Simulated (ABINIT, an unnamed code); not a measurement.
# Sn (I4_1/amd): phonons and their coupling to the electrons, part 6 of 6

Wanted: the coupling constant λ of Sn (I4_1/amd) at ambient pressure.

ABINIT 10.8.3; DFT PBE, scalar-relativistic, plane waves, PseudoDojo norm-conserving pseudopotentials.

So far, electron-phonon coupling constant: step 10 (coupling on the Fermi surface) 1.14; step 11 (integration Gaussian, broadening 0.005 Ha) 0.976; step 12 (integration Gaussian, broadening 0.01 Ha) 0.905. Also logarithmic mean frequency weighted by the coupling (K): step 10 80.2; step 11 76.5; step 12 78.6.

## Step 14: Cross-check with the unnamed code

The same cell goes through another code at the same cutoff. The files are of one family, but the unnamed code's library holds files of its own making for some heavy elements, so those for Sn may differ.

This step: DFT PBE, scalar-relativistic, plane waves, norm-conserving pseudopotentials of its library (PseudoDojo's, some remade) (unnamed code).

Contents of input.yaml:

```yaml
crystal:
  lattice:
    - [-2.9885498107, 2.9885498107, 1.5951801335]
    - [2.9885498107, -2.9885498107, 1.5951801335]
    - [2.9885498107, 2.9885498107, -1.5951801335]
  atoms:
    - { symbol: Sn, position: [0.75, 0.25, 0.5] }
    - { symbol: Sn, position: [0.0, 0.0, 0.0] }
kpoints:
  mp_grid: { grid: [10, 10, 10] }
hamiltonian:
  xc: pbe
  pseudopotentials: { kind: nc, accuracy: standard }
scf:
  occupations: { method: gaussian, width: 0.27211 }
output:
  eigenvalues: true
basis:
  ecutwfc: 870.764
phonons:
  method: dfpt
  qmesh: [2, 2, 2]
  temperatures: { t_max: 1000, t_step: 50 }
  qpath:
    path:
      - [[0.0, 0.0, 0.0], [0.0, 0.0, 0.5], [-0.5, 0.5, 0.5], [0.0, 0.0, 0.0], [0.32122599, 0.32122599, -0.32122599]]
      - [[-0.32122599, 0.67877401, 0.32122599], [-0.5, 0.5, 0.5]]
      - [[0.0, 0.0, 0.5], [0.25, 0.25, 0.25], [0.0, 0.5, 0.0], [0.0, 0.0, 0.0]]
    npoints: 10
  electrical_resistivity: { temperatures: [77, 300], mesh: [20, 20, 20] }
```

Launch:

```console
> dft run input.yaml --threads 16 --pin off --max-ram 32768MiB --backend cpu --events-out ev --progress --plain --runs-dir out
```

Numbers of over 12 decimals in the logs are rounded to 6 here.

What it wrote:

```text
Warning: basis.ecutwfc = 870.764 eV is below the records' recommended 979.609905 eV, and the density's cutoff is lower with it unless basis.ecutrho_ratio is high enough to keep the records' density cutoff: compare with a run at a higher cutoff
Engine: dft, aarch64-unknown-linux-gnu
Pseudopotentials: kind: nc
Pseudopotential: Sn, nc, valence charge 14, recommended cutoff 979.609905 eV (normal), Sn.nc.paw (PseudoDojo's, or run here from an input of PseudoDojo's; its table is named by hamiltonian.pseudopotentials.accuracy)
Functional definition: PBE
  parameter kappa = 0.804
  parameter beta = 0.066725
  exchange = pbe_x(kappa = kappa, mu = beta*pi^2/3)
  correlation = pbe_c(beta = beta)
Crystal: 2 atoms, lattice volume = 56.989 Å³
Basis set: ecut = 870.764 eV, 3315 PW (Γ), exchange–correlation on 96×96×96 points (8 copies of the dense FFT grid, shifted against one another)
Bands: 18, of which v1, the nominal top of the filled ones, is band 14 counted from 1 (13 counted from 0)
Symmetry: 16 space group operations
k-points: 102 of 1000
Non-local potential: Sn, projectors of the file, l = 0: 2, l = 1: 2, l = 2: 2, l = 3: 2
Initial density: superposition of atomic densities (chi_scale 0.1, normalization cell)
Initial wavefunctions: pseudopotential atomic-orbital guess
Functional: x = pbe(κ = 0.804, μ = 0.219515), c = pbe(β = 0.066725)
SCF iter   1: F=—  HF=-4290.468053 eV  |F-HF|=—  |Δ(HF+E_count)|=         —  Δρ=1.32e-2  dr2=1.02e-1  ethr=3.10e-3  ⟨swp⟩=4.1  Hψ=7723  notcnv=0
preconditioner: auto → Kerker (q_TF=auto, 2.424 Å⁻¹)  [metal: Δε(μ)=0.041 eV  Ē_g=19.843 eV  σ=0.272 eV  W_gap=0.08  n_scr=16 (ndim 8)  ℏωp=26.0 eV  f_vac=0.000  D(μ)=1.01/eV (n_scr^D=4)]
SCF iter   2: F=—  HF=-4290.455962 eV  |F-HF|=—  |Δ(HF+E_count)|=   1.21e-2  Δρ=8.52e-3  dr2=4.03e-2  ethr=3.66e-4  ⟨swp⟩=1.0  Hψ=2652  notcnv=0
SCF iter   3: F=—  HF=-4290.453420 eV  |F-HF|=—  |Δ(HF+E_count)|=   2.54e-3  Δρ=1.65e-3  dr2=6.90e-4  ethr=1.44e-4  ⟨swp⟩=2.8  Hψ=3243  notcnv=0
SCF iter   4: F=—  HF=-4290.453466 eV  |F-HF|=—  |Δ(HF+E_count)|=   4.55e-5  Δρ=5.48e-4  dr2=7.67e-5  ethr=2.46e-6  ⟨swp⟩=2.0  Hψ=3290  notcnv=0
SCF iter   5: F=—  HF=-4290.453442 eV  |F-HF|=—  |Δ(HF+E_count)|=   2.39e-5  Δρ=6.28e-5  dr2=2.28e-6  ethr=2.74e-7  ⟨swp⟩=2.0  Hψ=2874  notcnv=0
SCF iter   6: F=—  HF=-4290.453411 eV  |F-HF|=—  |Δ(HF+E_count)|=   3.05e-5  Δρ=1.35e-5  dr2=1.05e-7  ethr=8.15e-9  ⟨swp⟩=2.0  Hψ=2264  notcnv=0
SCF iter   7: F=—  HF=-4290.453411 eV  |F-HF|=—  |Δ(HF+E_count)|=   3.34e-8  Δρ=5.20e-6  dr2=9.53e-9  ethr=3.75e-10  ⟨swp⟩=3.0  Hψ=3351  notcnv=0
SCF iter   8: F=—  HF=-4290.453411 eV  |F-HF|=—  |Δ(HF+E_count)|=   2.03e-9  Δρ=7.40e-7  dr2=2.81e-10  ethr=3.40e-11  ⟨swp⟩=2.0  Hψ=2247  notcnv=0
SCF iter   9: F=-4290.453411 eV  HF=-4290.453411 eV  |F-HF|=1.82e-12  |Δ(HF+E_count)|=  6.46e-11  Δρ=1.29e-7  dr2=9.01e-12  ethr=1.00e-12  ⟨swp⟩=4.4  Hψ=9698  notcnv=0
SCF 1 converged in 9 iterations: F = -4290.453411 eV  dr2 = 9.01e-12
NSCF: frozen V_eff on 102 k-points
NSCF: frozen V_eff on 171 k-points
DFPT response loops at q = (0, 0, 0) (fractional): preconditioner auto → Kerker (q_TF=auto, 2.424 Å⁻¹) (partly filled bands, converged f_vac=0.000); β = 1.00, the filter's whole step (`scf.mixing.beta` (0.50) is not read by the response loops under this deck's `scf.mixing.preconditioner`; to damp them name `kerker` or `kerker_dos`, under which they read `scf.mixing.beta`, and type it under 1.00, their step now; both keys bind the ground state too); Broyden in place of MSR1
NSCF: frozen V_eff on 564 k-points
DFPT response loops at q = (0, 0, -0.5) (fractional): mixed as the last ones told, above
NSCF: frozen V_eff on 564 k-points
DFPT response loops at q = (0, -0.5, 0) (fractional): mixed as the last ones told, above
NSCF: frozen V_eff on 342 k-points
DFPT response loops at q = (-0.5, -0.5, -0.5) (fractional): mixed as the last ones told, above
SCF iter   1: F=—  HF=-4290.468053 eV  |F-HF|=—  |Δ(HF+E_count)|=         —  Δρ=1.32e-2  dr2=1.02e-1  ethr=3.10e-3  ⟨swp⟩=4.1  Hψ=7723  notcnv=0
SCF iter   2: F=—  HF=-4290.455962 eV  |F-HF|=—  |Δ(HF+E_count)|=   1.21e-2  Δρ=8.52e-3  dr2=4.03e-2  ethr=3.66e-4  ⟨swp⟩=1.0  Hψ=2652  notcnv=0
SCF iter   3: F=—  HF=-4290.453420 eV  |F-HF|=—  |Δ(HF+E_count)|=   2.54e-3  Δρ=1.65e-3  dr2=6.90e-4  ethr=1.44e-4  ⟨swp⟩=2.8  Hψ=3243  notcnv=0
SCF iter   4: F=—  HF=-4290.453466 eV  |F-HF|=—  |Δ(HF+E_count)|=   4.55e-5  Δρ=5.48e-4  dr2=7.67e-5  ethr=2.46e-6  ⟨swp⟩=2.0  Hψ=3290  notcnv=0
SCF iter   5: F=—  HF=-4290.453442 eV  |F-HF|=—  |Δ(HF+E_count)|=   2.39e-5  Δρ=6.28e-5  dr2=2.28e-6  ethr=2.74e-7  ⟨swp⟩=2.0  Hψ=2874  notcnv=0
SCF iter   6: F=—  HF=-4290.453411 eV  |F-HF|=—  |Δ(HF+E_count)|=   3.05e-5  Δρ=1.35e-5  dr2=1.05e-7  ethr=8.15e-9  ⟨swp⟩=2.0  Hψ=2264  notcnv=0
SCF iter   7: F=—  HF=-4290.453411 eV  |F-HF|=—  |Δ(HF+E_count)|=   3.34e-8  Δρ=5.20e-6  dr2=9.53e-9  ethr=3.75e-10  ⟨swp⟩=3.0  Hψ=3351  notcnv=0
SCF iter   8: F=—  HF=-4290.453411 eV  |F-HF|=—  |Δ(HF+E_count)|=   2.03e-9  Δρ=7.40e-7  dr2=2.81e-10  ethr=3.40e-11  ⟨swp⟩=2.0  Hψ=2247  notcnv=0
SCF iter   9: F=-4290.453411 eV  HF=-4290.453411 eV  |F-HF|=0.00e0  |Δ(HF+E_count)|=  6.46e-11  Δρ=1.30e-7  dr2=9.02e-12  ethr=1.00e-12  ⟨swp⟩=1.9  Hψ=6010  notcnv=0
SCF 2 converged in 9 iterations: F = -4290.453411 eV  dr2 = 9.02e-12
NSCF: frozen V_eff on 641 k-points
SCF converged after 9 iterations
Free energy (F): -4290.453411 eV
Harris-Foulkes:  -4290.453411 eV  (|F-HF|=1.82e-12)
Internal energy: -4290.416366 eV  (E = F + TS)
E sigma→0 (E₀):  -4290.434888 eV
Entropy (-TS):   -0.037046 eV (-18.523 meV/atom)
Fermi energy:    10.333651 eV
--- Per-component energies (eV) ---
  E_band       = -174.804786
  E_kinetic    = 2554.388787
  E_local      = -1826.484989  (includes V_loc(G=0)·N_el)
  E_nonlocal   = -2133.672164
  E_hartree    = 957.315133
  E_xc         = -1201.053121
  E_vxc        = -683.666823  (∫ρ·V_xc dr)
  E_ewald      = -2640.910012
  E_smearing   = -0.037046  (= −TS)
  E_closure    = -0.000000  (closes the sum)
  Σ components = -4290.453411   (vs F -4290.453411, Δ=0.00e0)
--- Band table (eV; the first three rows and the last of 102) ---
  k-point 0: bands = [... 10 lower, -0.4671, 6.3402, 8.3944, 8.3944, 13.2971, 16.1284, 16.1284, 17.1254]
  k-point 1: bands = [... 10 lower, -0.3822, 5.7602, 8.4953, 8.8222, 13.6874, 15.4145, 15.6455, 17.1282]
  k-point 2: bands = [... 10 lower, -0.1278, 4.6844, 8.7959, 9.5087, 14.1995, 14.6397, 14.7895, 16.8870]
  k-point 101: bands = [... 10 lower, 2.8014, 2.8014, 5.7667, 5.7667, 15.5516, 15.5516, 18.9637, 18.9637]
--- Phonons (Γ-DFPT): 2 representative perturbations + reference (Σ response iterations 8) ---
  ASR residual: 4.422e-5 → 0.000e0 eV/Å²; symmetrization residual: 1.137e-13 eV/Å²
  ASR residual per site (eV/Å²): 4.42e-5 4.42e-5
  Γ frequencies (cm⁻¹): 0.00 0.00 0.00 40.32 115.91 115.91
--- Phonons (arbitrary-q DFPT): 4 irreducible q on the 2×2×2 mesh ---
  q = [0.0000, 0.0000, 0.0000] (star 1, of the zone-centre solve; hermiticity 3.88e-14, symmetrization 3.83e-14): -0.00 -0.00 0.00 40.32 115.91 115.91
  q = [0.0000, 0.0000, -0.5000] (star 2, 2 solved perturbations in 453 linear systems a pass and spin channel, the states on 282 of 1000 k-point pairs; hermiticity 1.80e-8, symmetrization 9.33e-13): 27.84 27.84 94.33 94.33 98.51 98.51
  q = [0.0000, -0.5000, 0.0000] (star 4, 3 solved perturbations on 282 of 1000 k-point pairs; hermiticity 1.17e-7, symmetrization 2.67e-13): 31.94 68.21 71.20 102.58 110.39 115.32
  q = [-0.5000, -0.5000, -0.5000] (star 1, 2 solved perturbations in 273 linear systems a pass and spin channel, the states on 171 of 1000 k-point pairs; hermiticity 1.11e-12, symmetrization 5.02e-13): 20.47 20.47 38.29 38.29 127.29 127.29
  sum rule: each row above includes the acoustic sum rule's correction from the zone centre's row sums; it moved no ω² by more than (0.32 cm⁻¹)²
  mesh force constants: q→R imaginary residual 1.23e-17; ASR residual 4.422e-5 → 0.000e0 eV/Å²; symmetrization residual 2.220e-15 eV/Å²
  interpolated dispersion: 83 rows × 6 modes
  density of states and harmonic sums: on the 22×22×16 q-mesh, interpolated from the force constants of a 2×2×2 supercell (no non-analytic term)
  largest difference from the sums on the solved wave vectors: F 8.51e-2 eV, S 1.17e-4 and C_V 3.23e-5 eV/K
  zero-point energy: 0.028286 eV/cell   skipped modes (ω ≤ 0): 3   left out of the sums: 6.46e-5 of the cell's modes: C_V's classical limit lies that fraction below 3 k_B per atom; for a crystal, a wire or a layer, F and S can be off by more, and a phonons.interpolated_qmesh denser along its periods is the remedy for the sampling
--- Electrical resistivity: potentials and phonons of a 2×2×2 supercell ---
  scattering by harmonic phonons alone, with no dipole-dipole term; scattering by other electrons, impurities, surfaces and spin disorder is left out, and so is spin–orbit coupling
  the resistivity is that of a variational response, whose dependence on the energy is improved iteratively
  at the Fermi level of each mesh (of a tensor a third of its trace):
           mesh   spin    states/(eV spin)  plasma energy (eV)         λ      λ_tr    ħω_log (meV)
       20×20×20                     0.5035              8.9492    1.0270    0.9328           5.527
       10×10×10                     0.5162              8.8874    1.0394    0.9566           5.776
          5×5×5                     0.5182              8.4368    1.0157    0.9547           6.167
  resistivity on the deck's mesh, µΩ·cm:
     T (K)       trace/3  mesh converged            xx            yy            zz    lowest order   relaxation time
     77.00      3.0649e0              no      2.4780e0      2.4780e0      4.2387e0        3.1956e0          3.3622e0
    300.00      1.3943e1              no      1.1461e1      1.1461e1      1.8905e1        1.4296e1          1.5030e1
  mean free path at 77 K (of a tensor a third of its trace): 32.0 nm by what each carries, 28.6 by the Fermi surface alone
  mean free path at 300 K (of a tensor a third of its trace): 6.83 nm by what each carries, 6.24 by the Fermi surface alone
  the resistivity times a path that all electrons share, by the Fermi surface of the deck's mesh alone (a third of the trace): 8.377e-16 Ω·m²
  not converged in the mesh (λ; λ_tr; the resistivity at 77 K by 3.97 %; the resistivity at 300 K by 3.81 %): between neighbouring meshes, the two finest first, λ moves by 1.20 % and 2.27 %, λ_tr by 2.61 % and 0.25 % and the resistivity by up to 3.97 % and 20.60 %; an estimate, no bound, puts it up to 8.9e-7 % above the Boltzmann equation's exact value after up to 3 iterations (at most 30 are made, fewer where the estimate is under 1.0e-6 % of each spin channel's own resistivity)
  vibrations of 8 cells: unjudged by the run; compare a larger repeat
  the changes of the potential over all sites missed a rigid shift's by 0.00 % (the site terms' by 0.00 %)
  between the force constants' wavevectors the phonons are obtained by Fourier interpolation alone: along a vector of fewer than three repeats the shortest translation of the supercell is 6.381 Å, and under 7.733 Å the phonon self-energy is left out by default: enlarge phonons.supercell (under dfpt, phonons.qmesh)
```

Wall time 2.2 min (16 threads of Arm Neoverse V2, shared host); peak memory 2.6 GiB.

Read from the output:

| Item | Value |
| --- | --- |
| sum-rule residual before enforcement | 4.42e-5 eV/Å² |
| mean frequency | 76 cm⁻¹ |
| Debye temperature (second moment) | 154 K |
| logarithmic mean frequency | 67.2 cm⁻¹ |
| electron-phonon coupling constant | 1.027 |
| logarithmic mean frequency weighted by the coupling | 64.1 K |
| highest optical zone-centre mode (no LO-TO term) | 115.9 cm⁻¹ |
| lowest optical zone-centre mode | 40.32 cm⁻¹ |
| lowest mode on the q mesh (acoustic ones at the zone centre apart) | 20.47 cm⁻¹ |
| zero-point energy per atom | 14.14 meV |
| vibrational entropy at 300 K | 53.36 J/(mol atoms K) |

The alpha^2 F by phonon energy; read off at these points:

phonon energy (meV), alpha^2 F and a bar:
```
     0.50      0.016 
     1.00      0.026 
     1.50      0.034 #
     2.00      0.063 ##
     2.50      0.095 ###
     3.00      0.142 ####
     3.50      0.242 #######
     4.00      0.282 #########
     4.50      0.200 ######
     5.00      0.203 ######
     5.50      0.198 ######
     6.00      0.200 ######
     6.50      0.209 ######
     7.00      0.220 #######
     7.50      0.233 #######
     8.00      0.243 ########
     8.50      0.194 ######
     9.00      0.209 ######
     9.50      0.257 ########
    10.00      0.314 ##########
    10.15      0.330 ##########
    10.50      0.261 ########
    11.00      0.262 ########
    11.50      0.270 ########
    12.00      0.359 ###########
    12.31      0.406 #############
    12.50      0.341 ###########
    13.00      0.302 #########
    13.30      0.601 ###################
    13.50      0.511 ################
    14.00      0.548 ##################
    14.50      0.924 ##############################
    15.00      0.264 ########
    15.50      0.157 #####
```

## Step 15: The two compared: ABINIT PseudoDojo and the unnamed code, library NC

Worked out from the results:

```
root-mean-square difference             : 0.4 cm⁻¹
largest difference                      : 0.73 cm⁻¹
root-mean-square difference on the path : 0.4 cm⁻¹
largest difference on the path          : 0.8 cm⁻¹
```

The 12 of 21 modes that differ most. Frequencies side by side:

| q (reciprocal lattice) | mode | ABINIT PseudoDojo (cm⁻¹) | unnamed code, library NC (cm⁻¹) |
| --- | --- | --- | --- |
| 0 0 0 | 5 | 116.4 | 115.9 |
| 0 0 0 | 6 | 116.4 | 115.9 |
| 0.5 0 0 | 2 | 68.47 | 68.21 |
| 0.5 0 0 | 4 | 103.1 | 102.6 |
| 0.5 0 0 | 5 | 111.1 | 110.4 |
| 0.5 0 0 | 6 | 115.8 | 115.3 |
| 0.5 0.5 0 | 3 | 94.74 | 94.33 |
| 0.5 0.5 0 | 4 | 94.74 | 94.33 |
| 0.5 0.5 0 | 5 | 98.89 | 98.51 |
| 0.5 0.5 0 | 6 | 98.89 | 98.51 |
| 0.5 0.5 0.5 | 5 | 128 | 127.3 |
| 0.5 0.5 0.5 | 6 | 128 | 127.3 |

The two runs side by side. Further quantities:

| quantity | ABINIT PseudoDojo | unnamed code, library NC |
| --- | --- | --- |
| λ | 1.142 | 1.027 |
| ω_log (K) | 80.2 | 64.1 |

The interpolated bands of the two lie on top of each other.

At the solved wavevectors the largest difference (acoustic modes at Γ apart) is 0.6 % of the highest mode; λ differs by 11 %.

## Step 16: What came out

```
space group after relaxation                                       : I4_1/amd
volume per atom                                                    : 28.5 Å³
highest optical zone-centre mode (no LO-TO term)                   : 116.4 cm⁻¹
lowest optical zone-centre mode                                    : 40.4 cm⁻¹
q mesh                                                             : 2×2×2
lowest mode on the q mesh (acoustic ones at the zone centre apart) : 20.3 cm⁻¹
zero-point energy per atom                                         : 14.2 meV
heat capacity at 300 K                                             : 24.6 J/(mol atoms K)
vibrational entropy at 300 K                                       : 53.3 J/(mol atoms K)
electron-phonon coupling constant                                  : 1.14
logarithmic mean frequency weighted by the coupling                : 80.2 K
density of states at the Fermi level                               : 1.00 states/eV/cell
imaginary modes on the q mesh                                      : none
largest difference from the unnamed code, library NC                         : 0.73 cm⁻¹
```

What this shows: These meshes don't fix the electron-phonon coupling of Sn (I4_1/amd): λ on the q mesh runs from 0.91 to 1.1 with the way of summing. Sn (I4_1/amd) is dynamically stable on the 2×2×2 mesh; its spectrum reaches 128 cm⁻¹. At the PBE level the optical modes of Sn (I4_1/amd) at the zone centre run from 40 to 116 cm⁻¹. The base run prints -1.3 GPa, mostly the error of a finite basis; the relaxation, with a smoothed and higher cutoff, had brought the cell to rest. λ is 1.1 by tetrahedra on the dense mesh and 1.0 by the unnamed code's sums without a broadening; neither is converged in the meshes. ABINIT PseudoDojo and the unnamed code, library NC agree to 0.73 cm⁻¹ (0.6 % of the highest mode compared) on all solved modes but the acoustic ones at Γ. These are harmonic frequencies at zero temperature: anharmonic shifts and linewidths and thermal expansion are left out. In a metal the frequencies hang on the k mesh and the smearing, most of all near Kohn anomalies. The unnamed code warns that the cutoff lies 11 % under the one recommended for these files; agreement at one cutoff is not convergence. The total energies of the two programs lie far apart, so at least one potential file in the unnamed code's library differs from the published one read by the first program. The structure comes from a database and need not be the phase that is stable at ambient conditions.

[Host names and launcher messages were left out of these logs when they were recorded.]

[Logs are printed without paths, hosts, clocks, repeated set-up lines and the standing remarks that a program may print on its own settings, such as how far it seeks lower states.]

[Hosts, paths, dates, database ids (printed as entryN), source tags and the programs' standing remarks are cut or masked in the printed files.]
